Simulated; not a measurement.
# Spin-orbit splitting of the valence-band top and its effect on the gap of zinc-blende CdSe

## Problem

Zinc-blende CdSe, the structure of its colloidal nanoplatelets, has a direct gap at Γ. A band calculation without spin-orbit coupling puts three degenerate states at the valence-band top. Anyone who uses such a calculation for optical transitions or for hole states needs to know how spin-orbit coupling rearranges this top and how far it moves the gap.

The data are computed with the density functional PBE. Energies are counted from the valence-band top of the run without spin-orbit coupling.

| quantity | symbol | value | unit | origin |
| --- | --- | --- | --- | --- |
| threefold level at Γ without spin-orbit coupling, from the valence top of that calculation | ε_t | 0 | eV | computed [1] |
| twofold level with spin-orbit coupling, same zero | E_1/2 | −0.2421 | eV | computed [2] |
| gap without spin-orbit coupling | E_g^0 | 0.6390 | eV | computed [1] |

[1] Computed: unnamed code, DFT, PBE, plane waves, PAW; PAW set soft_1.

[2] Computed: unnamed code, DFT, PBE with spin-orbit coupling, plane waves, PAW; PAW set soft_1.

1. Into which levels of the double group do the three states split once spin is included?
2. Given the twofold level, where does the fourfold level lie, and how large is the splitting?
3. By how much does the gap change, in eV and as a share of its value without spin-orbit coupling?
4. How well does the estimate agree with the full calculation, and what causes the difference?

## Six states under cubic symmetry

The three states at the valence top are mainly selenium p states and transform like x, y and z. They behave as an orbital momentum l = 1. With two spin directions there are six states, which combine to j = 3/2 (four states) and j = 1/2 (two states). In the point group of zinc blende, T_d, these are the levels Γ₈ and Γ₇.

Cubic symmetry allows only one constant for spin-orbit coupling within the triplet:

H = λ l·s

The first approximation enters here: coupling to all other bands is dropped. The value of l·s follows from the square of j = l + s:

l·s = [j(j + 1) − l(l + 1) − s(s + 1)]/2

This gives +1/2 for j = 3/2 and −1 for j = 1/2. Hence

E₃/₂ = ε_t + λ/2

E₁/₂ = ε_t − λ

Δ = E₃/₂ − E₁/₂ = 3λ/2

Four states rise by λ/2 and two fall by λ, so the weighted centre stays at ε_t. Placing both runs on one energy scale is a second approximation: it assumes that spin-orbit coupling leaves the electron density, and with it the zero of the potential, unchanged.

## The fourfold level from the twofold one

The twofold level fixes the coupling constant:

λ = ε_t − E₁/₂ = 0 − (−0.2421 eV) = 0.2421 eV

The fourfold level follows:

E₃/₂ = ε_t + λ/2 = 0 + 0.2421 eV / 2 = 0.1211 eV

The splitting is

Δ = 3λ/2 = 3 × 0.2421 eV / 2 = 0.3632 eV

The difference of the two levels, 0.1211 eV + 0.2421 eV, gives the same value.

## The gap

The conduction-band edge at Γ is s-like. It has no orbital momentum for the spin to couple to, so it stays in place in first order. This is the third approximation. The gap then shrinks by the rise of the fourfold level alone:

−δE_g = λ/2 = 0.2421 eV / 2 = 0.1211 eV

E_g^SO = E_g⁰ − 0.1211 eV = 0.6390 eV − 0.1211 eV = 0.5179 eV

As a share of the gap without spin-orbit coupling, the lowering is

−δE_g/E_g⁰ = 0.1211 eV / 0.6390 eV = 19 %

## Against the full calculation

The reference is a PBE calculation that includes spin-orbit coupling, with otherwise the same settings.

| quantity | estimate | reference | unit | estimate less reference |
| --- | --- | --- | --- | --- |
| fourfold level, against the calculation with spin-orbit coupling | 0.1211 | 0.1201 (a) | eV | +0.0010 |
| splitting | 0.3632 | 0.3622 (a) | eV | +0.0010 (+0.3 %) |
| gap | 0.5179 | 0.5208 (a) | eV | −0.0029 (−0.6 %) |

(a) Full calculation, as in [2].

The twofold level was taken from this same reference. The close agreement therefore confirms the ratio of the two shifts, not the strength of the coupling. For the same reason the fourfold level and the splitting miss by the same 0.0010 eV: they are one test, not two.

That miss measures a movement of the weighted centre. If the centre shifts by c, the levels are c + λ/2 and c − λ, and eliminating λ gives

E₃/₂ = −E₁/₂/2 + 3c/2

The reference lies 0.0010 eV below the estimate, so c is about −0.0007 eV.

The gap misses by more, because the conduction edge moves too. In the full calculation it lies 0.5208 eV + 0.1201 eV − 0.6390 eV = 0.0019 eV above its place without spin-orbit coupling. This and the 0.0010 eV at the valence top make up the whole miss of 0.0029 eV.

Two causes come into question:

- **A changed density and potential zero.** Symmetry forbids the s-like edge at Γ to mix through spin-orbit coupling with s, p or d states, even in second order. Its rise is therefore argued to come from the slightly altered density and potential.
- **Coupling to other bands.** A shifted zero alone would raise the valence centre as well, yet the centre sinks. Relative to the conduction edge it falls by roughly 0.003 eV. In second order, higher Γ₇ and Γ₈ levels push the valence levels down, and the cadmium d levels below push them up. Repulsion between the valence top and the next higher threefold level would raise the centre of that upper level, but in the full calculation it sinks too, by roughly 0.01 eV. This repulsion alone therefore does not explain the shifts. A changed density can also move p-like levels differently from s-like ones, so the level shifts do not separate the two causes.

## What carries over to the real crystal

The lowering of the gap is proportional to λ. If PBE misjudges λ by a tenth, the lowering changes by only about 0.01 eV. The likely direction is known: PBE places the cadmium d states too high, which mixes too much of them into the valence top, and their contribution to λ has the opposite sign. The computed λ is thus probably somewhat too small.

The share of 19 % carries over poorly. PBE gaps of such II–VI semiconductors are too small by roughly 1 eV, so in the real crystal a similar lowering is less than a tenth of the gap.

In the wurtzite form of CdSe the model fails at its first step, since the hexagonal crystal field splits the three states even without spin-orbit coupling.

## Rule of thumb

For a cubic semiconductor with a p-like threefold valence top and an s-like conduction edge, spin-orbit coupling lowers the gap by one third of the valence splitting, or half the depth to which the twofold level sinks. In zinc-blende CdSe this holds to about 0.003 eV within PBE.

The rule needs a splitting that is small compared with the distance to other bands of the same symmetry, so it becomes less accurate for heavier atoms. It also needs a positive λ. If d states dominate the valence top and make λ negative, the twofold level lies on top, and the gap shrinks by two thirds of the splitting instead.

Measured cost of this study's runs, whether or not they are used above (SCF and bands, CdSe, 2 atoms, k-mesh 6×6×6, cutoff 420 eV), all on 1 × NVIDIA H100 80GB HBM3 (shared by up to 6 runs) with 3 threads of AMD EPYC 7R13 (Zen 3), shared host:

| level | wall time |
| --- | --- |
| PBE | 12 s |
| PBE, spin-orbit | 8.2 s |

[Starting structures of one or more of these runs were taken from the Materials Project.]
